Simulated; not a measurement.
## Screened interactions in WO3 (Pm-3m)

How strongly is the local Coulomb interaction screened in WO3 (Pm-3m)?

Calculated with an electronic-structure code; non-magnetic LDA, then constrained RPA, plane waves, PAW.

**1. Starting point**

It takes space group Pm-3m (No. 221, cubic). Conventional cell: a = 3.806 Å, b = 3.806 Å, c = 3.806 Å, α = 90.00°, β = 90.00°, γ = 90.00°. Nearest to W lie 6 O at 1.90 Å. O has 2 W at 1.90 Å nearest. Farther neighbours and most contacts between anions are not listed.

Coordinates:

```cif
data_structure
_symmetry_space_group_name_H-M 'Pm-3m'
_symmetry_Int_Tables_number 221
_cell_length_a 3.8062
_cell_length_b 3.8062
_cell_length_c 3.8062
_cell_angle_alpha 90.000
_cell_angle_beta 90.000
_cell_angle_gamma 90.000
_cell_volume 55.14
loop_
_atom_site_label
_atom_site_type_symbol
_atom_site_symmetry_multiplicity
_atom_site_Wyckoff_symbol
_atom_site_fract_x
_atom_site_fract_y
_atom_site_fract_z
_atom_site_occupancy
W1 W 1 a 0.00000 0.00000 0.00000 1
O1 O 3 d 0.50000 0.00000 0.00000 1
```

The cell and positions are those that the Materials Project relaxed with its own functionals (PBE, PBE+U or r2SCAN), kept fixed. The program's search for lower electronic states was switched off, so nothing shows that the state found is the lowest. Spin-orbit coupling is left out unless a step names it. The default PAW set here is soft_2. Its files were made with PBE.

**2. LDA bands and orbital weights**

This step: DFT, LDA, plane waves, PAW.

The input, input.yaml:

```yaml
crystal:
  lattice:
    - [0.0, -3.80620475, 0.0]
    - [0.0, 0.0, 3.80620475]
    - [-3.80620475, 0.0, 0.0]
  atoms:
    - { symbol: W, position: [0.0, 0.0, 0.0] }
    - { symbol: O, position: [0.0, 0.0, 0.5] }
    - { symbol: O, position: [0.0, 0.5, 0.0] }
    - { symbol: O, position: [0.5, 0.0, 0.0] }
kpoints:
  mp_grid: { grid: [6, 6, 6] }
  band_path:
    path:
      - [[0.0, 0.0, 0.0], [0.0, 0.5, 0.0], [0.5, 0.5, 0.0], [0.0, 0.0, 0.0], [0.5, 0.5, 0.5], [0.0, 0.5, 0.0]]
      - [[0.5, 0.5, 0.5], [0.5, 0.5, 0.0]]
    npoints: 10
hamiltonian:
  xc: lda
scf:
  occupations: { method: gaussian, width: 0.08 }
  n_extra_bands: 19
  max_iter: 150
  lower_state_search: "off"
output:
  eigenvalues: true
  fatbands: true
  write_density: true
  write_potential: true
  elf: true
  volumetric_format: npy
```

On the command line:

```sh
> dft run input.yaml --threads 4 --pin off --max-ram 9216MiB --backend cpu --events-out ev --progress --plain --runs-dir out
```

Numbers of over 12 decimals in the logs are rounded to 6 here.

The program printed:

```text
scf.n_extra_bands = 19 over 16 filled bands (N_el = 32.0): the run solves 35 bands
Engine: dft, x86_64-unknown-linux-gnu
Pseudopotentials: kind: paw
Pseudopotential: W, paw, valence charge 14, recommended cutoff 420 eV (normal), W.paw
Pseudopotential: O, paw, valence charge 6, recommended cutoff 420 eV (normal), O.paw
Functional definition: SPW92
  exchange = slater_x
  correlation = pw_c
Crystal: 4 atoms, lattice volume = 55.141 Å³
Basis set: ecut = 420 eV, 1045 PW (Γ)
Bands: 35, of which v1, the nominal top of the filled ones, is band 16 counted from 1 (15 counted from 0)
Symmetry: 48 space group operations
Space group: Pm-3m (ITA 221), of the structure as read, at distance tolerance 3.8e-5 Å
k-points: 20 of 216
Non-local potential: W, projectors of the file, l = 0: 3, l = 1: 2, l = 2: 2, l = 3: 1
Non-local potential: O, projectors of the file, l = 0: 2, l = 1: 2, l = 2: 1
PAW form: soft (Blöchl's): semilocal exchange-correlation on the pseudo side does not see the compensation charge
PAW frozen core: W, regenerated for the run's functional, and the local potential with it (the file was generated under x = pbe(κ = 0.804, μ = 0.219515), c = pbe(β = 0.066725))
PAW frozen core: O, regenerated for the run's functional, and the local potential with it (the file was generated under x = pbe(κ = 0.804, μ = 0.219515), c = pbe(β = 0.066725))
PAW one-centre angular grid: W, 590 points (default); XC on 64 Gauss nodes
PAW one-centre angular grid: O, 110 points (default); XC on 64 Gauss nodes
Initial density: superposition of atomic densities (neutral atoms: chi_scale 0, normalization atom), corrected by the library's trained network
Initial wavefunctions: pseudopotential atomic-orbital guess
Functional: x = slater, c = lda
SCF iter   1: F=—  HF=-11796.669797 eV  |F-HF|=—  |Δ(HF+E_count)|=         —  Δρ=1.96e-2  dr2=2.07e-1  ethr=1.77e-3  ⟨swp⟩=5.8  Hψ=3469  notcnv=0  defer=70
preconditioner: auto → Resta (q_TF=auto, 2.492 Å⁻¹)  ε∞=2.3  [insulator: Δε(μ)=0.222 eV  Ē_g=21.446 eV  σ=0.080 eV  W_gap=0.95  n_scr=18 (ndim 8)  ℏωp=24.5 eV  f_vac=0.201  D(μ)=0.21/eV (n_scr^D=0)  ε∞_Penn≈2.3]
SCF iter   2: F=—  HF=-11796.644003 eV  |F-HF|=—  |Δ(HF+E_count)|=   2.58e-2  Δρ=1.22e-2  dr2=7.58e-2  ethr=6.46e-4  ⟨swp⟩=2.3  Hψ=1110  notcnv=0  defer=247
SCF iter   3: F=—  HF=-11796.627828 eV  |F-HF|=—  |Δ(HF+E_count)|=   1.62e-2  Δρ=2.25e-3  dr2=1.71e-3  ethr=2.37e-4  ⟨swp⟩=2.1  Hψ=746  notcnv=0  defer=247
SCF iter   4: F=—  HF=-11796.627438 eV  |F-HF|=—  |Δ(HF+E_count)|=   3.90e-4  Δρ=3.38e-4  dr2=8.30e-5  ethr=5.35e-6  ⟨swp⟩=2.8  Hψ=844  notcnv=0  defer=247
SCF iter   5: F=—  HF=-11796.627439 eV  |F-HF|=—  |Δ(HF+E_count)|=   7.27e-7  Δρ=1.33e-4  dr2=1.67e-5  ethr=2.59e-7  ⟨swp⟩=2.7  Hψ=742  notcnv=0  defer=247
SCF iter   6: F=—  HF=-11796.627435 eV  |F-HF|=—  |Δ(HF+E_count)|=   3.73e-6  Δρ=4.02e-5  dr2=1.53e-6  ethr=5.23e-8  ⟨swp⟩=2.2  Hψ=707  notcnv=0  defer=247
SCF iter   7: F=-11796.627436 eV  HF=-11796.627436 eV  |F-HF|=6.68e-9  |Δ(HF+E_count)|=   2.56e-7  Δρ=4.01e-6  dr2=1.30e-8  ethr=3.13e-10  ⟨swp⟩=7.5  Hψ=3324  notcnv=0
SCF 1 converged in 7 iterations: F = -11796.627436 eV  dr2 = 1.30e-8
  greatest PAW one-centre occupation: 1.000 electrons in one spin orbital (limit 2), on the W atom at site 0 (counted from 0), in its partial waves of l = 0
NSCF: frozen V_eff on 62 k-points
SCF converged after 7 iterations
Free energy (F): -11796.627436 eV
Harris-Foulkes:  -11796.627436 eV  (|F-HF|=6.68e-9)
Internal energy: -11796.627436 eV  (E = F + TS)
E sigma→0 (E₀):  -11796.627436 eV
Entropy (-TS):   -0.000000 eV (-0.000 meV/atom)
Fermi energy:    5.979335 eV
--- Per-component energies (eV) ---
  E_band       = -360.270620
  E_kinetic    = 966.062035
  E_local      = -2726.208536  (includes V_loc(G=0)·N_el)
  E_nonlocal   = 152.368621
  E_hartree    = 999.620323
  E_xc         = -478.331143
  E_vxc        = -513.041912  (∫ρ·V_xc dr)
  E_paw        = -8749.672389  (= ΣΔE_a)
  E_vpaw       = -238.702028  (= ΣTr[D̂ρ^β])
  E_aug_tail   = 0.007572  (compensation charges beyond the density's cutoff)
  E_ewald      = -1961.047836
  E_core_change = 0.573917  (= ΣΔE_core)
  E_smearing   = -0.000000  (= −TS)
  E_closure    = -0.000000  (closes the sum)
  Σ components = -11796.627436   (vs F -11796.627436, Δ=0.00e0)
--- Band table (eV; the first three rows and the last of 20) ---
  k-point 0: bands = [... 12 lower, 4.5331, 4.6637, 4.6637, 4.6637, 6.2346, 6.2346, 6.2346, 11.3520, ... 15 higher]
  k-point 1: bands = [... 12 lower, 3.9537, 4.4509, 4.6251, 4.6251, 6.2485, 7.4184, 7.4184, 11.3551, ... 15 higher]
  k-point 2: bands = [... 12 lower, 3.3889, 4.2969, 4.6337, 4.6337, 6.2766, 9.0306, 9.0306, 11.3614, ... 15 higher]
  k-point 19: bands = [... 12 lower, 0.2543, 5.7141, 5.7141, 5.7141, 11.1573, 11.1573, 11.1573, 14.4213, ... 15 higher]
```

Run time: 1.1 s. Hardware: 4 threads of Intel Xeon Platinum 8559C (Emerald Rapids), shared host; peak memory 0.41 GiB; 3.8 s of CPU time.

This step gave:

* filled bands: 16
* gap: 0.5205 eV
* valence top at: R
* conduction bottom at: Γ
* least direct gap: 1.571 eV

The gap is indirect, with the least direct gap 1.05 eV higher.

The electronic bands at the labelled points (eV, zero at the Fermi level):

```tsv
point	band 13	band 14	band 15	band 16	band 17	band 18	band 19	band 20
Γ	-1.45	-1.32	-1.32	-1.32	0.26	0.26	0.26	5.37
halfway	-2.37	-1.61	-1.35	-1.35	0.28	2.29	2.29	5.38
X	-2.77	-1.76	-1.34	-1.34	0.31	3.79	3.79	5.39
halfway	-2.30	-2.29	-1.95	-0.85	2.31	3.80	4.30	6.52
M	-2.50	-2.21	-2.21	-0.28	3.81	3.81	5.15	6.83
halfway	-2.20	-2.04	-1.97	-1.02	2.22	2.38	3.15	6.33
Γ	-1.45	-1.32	-1.32	-1.32	0.26	0.26	0.26	5.37
halfway	-4.26	-1.18	-1.18	-0.89	2.96	3.26	3.26	8.59
R	-5.72	-0.27	-0.27	-0.27	5.18	5.18	5.18	8.44
halfway	-4.26	-1.08	-1.07	-0.74	3.17	4.24	4.40	9.00
X	-2.77	-1.76	-1.34	-1.34	0.31	3.79	3.79	5.39
jump to R	-5.72	-0.27	-0.27	-0.27	5.18	5.18	5.18	8.44
halfway	-5.05	-0.89	-0.89	-0.27	4.33	4.33	5.16	9.13
M	-2.50	-2.21	-2.21	-0.28	3.81	3.81	5.15	6.83
```

Of the projections kept (W 5d, O 2p), the largest for each band there; the rest of the weight can lie on other orbitals:

```tsv
point	band 13	band 14	band 15	band 16	band 17	band 18	band 19	band 20
Γ	O 2p 0.99	O 2p 0.98	O 2p 0.98	O 2p 0.98	W 5d 1.00	W 5d 1.00	W 5d 1.00	W 5d 0.67
X	O 2p 0.97	O 2p 0.99	O 2p 0.99	O 2p 0.99	W 5d 1.00	W 5d 0.57	W 5d 0.57	W 5d 0.69
M	O 2p 0.95	O 2p 0.98	O 2p 0.98	O 2p 1.00	W 5d 0.58	W 5d 0.58	W 5d 0.48	W 5d 0.60
Γ	O 2p 0.99	O 2p 0.98	O 2p 0.98	O 2p 0.98	W 5d 1.00	W 5d 1.00	W 5d 1.00	W 5d 0.67
R	O 2p 0.58	O 2p 1.00	O 2p 1.00	O 2p 1.00	W 5d 0.53	W 5d 0.53	W 5d 0.53	-
X	O 2p 0.97	O 2p 0.99	O 2p 0.99	O 2p 0.99	W 5d 1.00	W 5d 0.57	W 5d 0.57	W 5d 0.69
```

Valence density in the ac plane at fractional y = 0.000, with atoms of W and O within 0.2 Å of it. It is the smooth field of the valence electrons, not physical close to the nuclei.

Ten even steps from '_' (0.0 e/Å³) to '@' (7.3 e/Å³), each cell a mean:
```
****==....--**%%**::..::++##
**++::..__..--==::..__..--++
::::..________..________..::
....______________________..
--::..__________________..::
##++::__________________::**
@@##::________________..==%%
%%**::__________________--**
==--..__________________..--
....______________________..
::..____________________....
++==..____..::::::..__..::==
##**==....--**##++::..::++**
++##++::..==%%@@##--..::****
```
Columns run along a (3.8 Å), rows up along c (3.8 Å). Atoms in or near the plane, at fractional coordinates: W at (0.00, 0.00), O at (0.00, 0.50), O at (0.50, 0.00).

ELF in the ac plane at fractional y = 0.000, with atoms of W and O within 0.2 Å of it. It is the smooth field of the valence electrons, not physical close to the nuclei.

Ten even steps from '_' (0.01) to '@' (0.81), each cell a mean:
```
--**##--**@@%%**%%@@==++%%++
%%%%**::++@@@@@@@@%%==--##%%
++==::..--##%%@@%%**::..--++
====--::..--++++==::..::====
@@@@%%==..__......__::**%%@@
##@@@@##--________..==%%@@%%
--##@@%%==________..++@@@@**
**%%@@%%--________..++%%@@%%
@@@@@@**::__________--##@@@@
****==::..::--==--....--++**
==--::..::**%%%%##==::..::--
%%##++::==@@@@@@@@%%--::**##
++####--**@@%%##@@@@====%%**
__++%%==**@@**--##@@==++%%--
```
Columns run along a (3.8 Å), rows up along c (3.8 Å). Atoms in or near the plane, at fractional coordinates: W at (0.00, 0.00), O at (0.00, 0.50), O at (0.50, 0.00).

**3. Constrained RPA: W t2g, bands c1 to c3, 4×4×4 mesh, medium accuracy**

Constrained RPA screens the interaction with every transition except those inside the target bands, which a later many-body model would treat itself.

This step: constrained RPA on LDA, plane waves, PAW.

input.yaml, the sections that differ from step 2:

```yaml
kpoints:
  mp_grid: { grid: [6, 6, 6] }
output:
  crpa:
    kmesh: [4, 4, 4]
    target_bands: [c1, c3]
    projections: [{ species: W, l: d, shell: 5, orbitals: [dxz, dyz, dxy] }]
  local_orbitals:
    kmesh: [8, 8, 8]
    orbitals: [{ species: W, l: d, shell: 5, orbitals: [dxz, dyz, dxy] }]
    window: { bands: [c1, c3] }
    seedname: lo
# crystal, hamiltonian, scf: as in step 2
```

The program printed:

```text
[...]
Crystal: 4 atoms, lattice volume = 55.141 Å³
Basis set: ecut = 420 eV, 1045 PW (Γ)
Bands: 35, of which v1, the nominal top of the filled ones, is band 16 counted from 1 (15 counted from 0)
Symmetry: 48 space group operations
[...]
k-points: 20 of 216
[...]
SCF iter   1: F=—  HF=-11796.669797 eV  |F-HF|=—  |Δ(HF+E_count)|=         —  Δρ=1.96e-2  dr2=2.07e-1  ethr=1.77e-3  ⟨swp⟩=5.8  Hψ=3469  notcnv=0  defer=70
[...]
SCF iter   7: F=-11796.627436 eV  HF=-11796.627436 eV  |F-HF|=6.65e-9  |Δ(HF+E_count)|=   2.56e-7  Δρ=4.01e-6  dr2=1.30e-8  ethr=3.13e-10  ⟨swp⟩=7.5  Hψ=3313  notcnv=0
SCF 1 converged in 7 iterations: F = -11796.627436 eV  dr2 = 1.30e-8
[...]
NSCF: frozen V_eff on 38 k-points
[...]
cRPA screening: q 1/64
cRPA screening: q 2/64
cRPA screening: q 8/64 (q-point 3)
cRPA screening: q 11/64 (q-point 6)
cRPA screening: q 23/64 (q-point 7)
cRPA screening: q 35/64 (q-point 11)
cRPA screening: q 38/64 (q-point 22)
cRPA screening: q 46/64 (q-point 23)
cRPA screening: q 58/64 (q-point 27)
cRPA screening: q 64/64 (q-point 43)
SCF converged after 7 iterations
Free energy (F): -11796.627436 eV
[...]
Internal energy: -11796.627436 eV  (E = F + TS)
E sigma→0 (E₀):  -11796.627436 eV
Entropy (-TS):   -0.000000 eV (-0.000 meV/atom)
Fermi energy:    5.979335 eV
[...]
--- Band table (eV; the first three rows and the last of 20) ---
  k-point 0: bands = [... 12 lower, 4.5331, 4.6637, 4.6637, 4.6637, 6.2346, 6.2346, 6.2346, 11.3520, ... 15 higher]
  k-point 1: bands = [... 12 lower, 3.9537, 4.4509, 4.6251, 4.6251, 6.2485, 7.4184, 7.4184, 11.3551, ... 15 higher]
  k-point 2: bands = [... 12 lower, 3.3889, 4.2969, 4.6337, 4.6337, 6.2766, 9.0306, 9.0306, 11.3614, ... 15 higher]
  k-point 19: bands = [... 12 lower, 0.2543, 5.7141, 5.7141, 5.7141, 11.1573, 11.1573, 11.1573, 14.4213, ... 15 higher]
--- cRPA (band scheme, projected local orbitals): target bands 17..19 (1-based), 3 Wannier function(s), 4×4×4 mesh, 38 bands' worth read of 43 solved, ecut_chi 136.0 eV, v(q+G=0) probe_charge, pair densities all_electron ---
  bands read: the sum over 38 bands ends inside a degenerate multiplet in 4 slots, whose members it reads at an even weight; the widest, k=0: bands 37 to 39 (counted from 1) at 2/3 each
  χ-basis size per q: N_G = 192..211
  window electrons = 0.0000, filled by tetrahedron_uncorrected; constrained ε̄⁻¹(q = 0, 0) head = 0.058684; min gauge Gram eig = 0.4826
  Kanamori averages over each shell's own Wannier functions (sites counted from 0, functions from 1):
    Site 0, 5D, 3 of 5 d orbitals (Wannier functions 1, 2, 3; wannier90's mr 2, 3, 5):
      screened: U = 2.0272 eV, U' = 1.4482 eV, J = 0.2578 eV
      screened, to within: U = 2.1e-3 eV, U' = 2.1e-3 eV, J = 3.4e-4 eV
      bare: V = 11.0136 eV, V' = 10.0611 eV, J = 0.3624 eV
  Hermiticity witness max|P − P†| over intra, direct and exchange elements: 1.78e-15 eV (screened), 6.98e-23 eV (bare)
  Reality witness max|Im| over intra, direct and exchange elements: 3.62e-20 eV (screened), 7.02e-19 eV (bare)
```

Run time: 11 s. Hardware: 4 threads; peak memory 0.56 GiB; 36 s of CPU time.

Numbers from this step:

```
U                                                 : 2.027 eV
U prime (inter-orbital)                           : 1.448 eV
J                                                 : 0.2578 eV
bare V                                            : 11.01 eV
bare J                                            : 0.3624 eV
stated bound on U                                 : 0.002004 eV
U over bare V                                     : 0.1841
electrons in the window                           : 0
head of the constrained inverse dielectric matrix : 0.05868
least eigenvalue of the projection's overlap      : 0.4826
target functions                                  : 3
bands in the sums                                 : 38
r.m.s. miss of the model bands                    : 0.005136 eV
width of the target bands                         : 4.923 eV
weight of the projected orbitals in the window    : 0.6413
```

On the W t2g shell, screening brings the on-site interaction from 11.0 eV down to U = 2.03 eV.

Kanamori averages over each shell's functions. Crpa shells, by row:

```tsv
site	element	shell	orbitals	U (eV)	U' (eV)	J (eV)	bare V (eV)	bare V' (eV)	bare J (eV)	bound on U (eV)
1	W	5D	3	2.027	1.448	0.2578	11.01	10.06	0.3624	0.002004
```

Density-density elements U_iijj, eV. U matrix, by row:

```tsv
orbital	W1 dxz	W1 dyz	W1 dxy
W1 dxz	2.027	1.448	1.448
W1 dyz	1.448	2.027	1.448
W1 dxy	1.448	1.448	2.027
```

Exchange elements U_ijji, eV. J matrix, by row:

```tsv
orbital	W1 dxz	W1 dyz	W1 dxy
W1 dxz	-	0.258	0.258
W1 dyz	0.258	-	0.258
W1 dxy	0.258	0.258	-
```

Projected local orbitals of the target window. Electronic bands along the path, in eV, zero at the Fermi level; # counts the bands kept:

```tsv
point	#1	#2	#3
Γ	0.26	0.26	0.26
halfway	0.28	2.29	2.29
X	0.31	3.79	3.79
halfway	2.31	3.80	4.30
M	3.81	3.81	5.15
halfway	2.22	2.38	3.15
Γ	0.26	0.26	0.26
halfway	2.96	3.26	3.26
R	5.18	5.18	5.18
halfway	3.17	4.24	4.40
X	0.31	3.79	3.79
jump to R	5.18	5.18	5.18
halfway	4.33	4.33	5.16
M	3.81	3.81	5.15
```

The same for Kohn-Sham, solved directly:

```tsv
point	#1	#2	#3
Γ	0.26	0.26	0.26
X	0.31	3.79	3.79
M	3.81	3.81	5.15
Γ	0.26	0.26	0.26
R	5.18	5.18	5.18
X	0.31	3.79	3.79
R	5.18	5.18	5.18
M	3.81	3.81	5.15
```

The first set of electronic bands as a text plot (rows in eV):

```
    5.1 |              **                    *****        *******
    4.9 |             *                     *    **        *
    4.7 |            *   *                  *     **
    4.5 |           *                      *       **       *
    4.3 |                 *                *      * **       *
    4.0 |         **                                 **       *
    3.8 |       *********  **            **        *  ****     **
    3.6 |      *        **               **
    3.4 |             *  *
    3.2 |     *      *    *  *          *           *
    3.0 |                               *
    2.8 |    *      *      **
    2.6 |                  **          *             *
    2.4 |                    **
    2.2 |   *                *         *
    2.0 |
    1.8 |          *          **     **               *
    1.6 |                            **
    1.4 |  *      *            *
    1.2 |                      **   *                  *
    1.0 |                           *
    0.8 | *                     *
    0.6 |                        * *                    *
    0.4 |*********               **                      *
         Γ      X      M          Γ            R        X|R     M
```

Onsite levels, by row:

```tsv
orbital	level less Fermi level (eV)
W1 dxz	3.264
W1 dyz	3.264
W1 dxy	3.264
```

Largest distinct elements between sites. Hoppings, by row:

```tsv
from	to	cell	distance (Å)	t (eV)
W1 dyz	W1 dyz	0 -1 0	3.806	-0.5483
W1 dyz	W1 dyz	-1 -1 0	5.383	-0.1239
W1 dxy	W1 dxz	-1 -1 0	5.383	-0.023
W1 dxy	W1 dxy	1 0 2	8.511	-0.0223
W1 dxz	W1 dxz	0 2 0	7.612	0.0149
W1 dyz	W1 dyz	2 -2 0	10.77	-0.0123
W1 dyz	W1 dyz	0 0 -1	3.806	-0.0067
W1 dxy	W1 dxy	0 0 3	11.42	-0.0044
W1 dxz	W1 dxz	0 -2 -3	13.72	-0.0043
W1 dxy	W1 dxy	1 0 3	12.04	-0.0036
W1 dxz	W1 dxz	0 -3 -3	16.15	-0.0029
W1 dxy	W1 dxy	2 0 -4	17.02	-0.0012
```

(Part 1 of 2 ends here.)

[Paths, hosts, dates, memory and timing lines, banners, echoed tables and standing remarks are left out of the program output.]

[Logs are printed without paths, hosts, clocks, repeated set-up lines and the standing remarks that a program may print on its own settings, such as how far it seeks lower states.]

[Runs of the session that timed out or met a known fault of the program may be left out.]

[Hosts, paths, dates, database ids (printed as entryN), source tags and the programs' standing remarks are cut or masked in the printed files.]
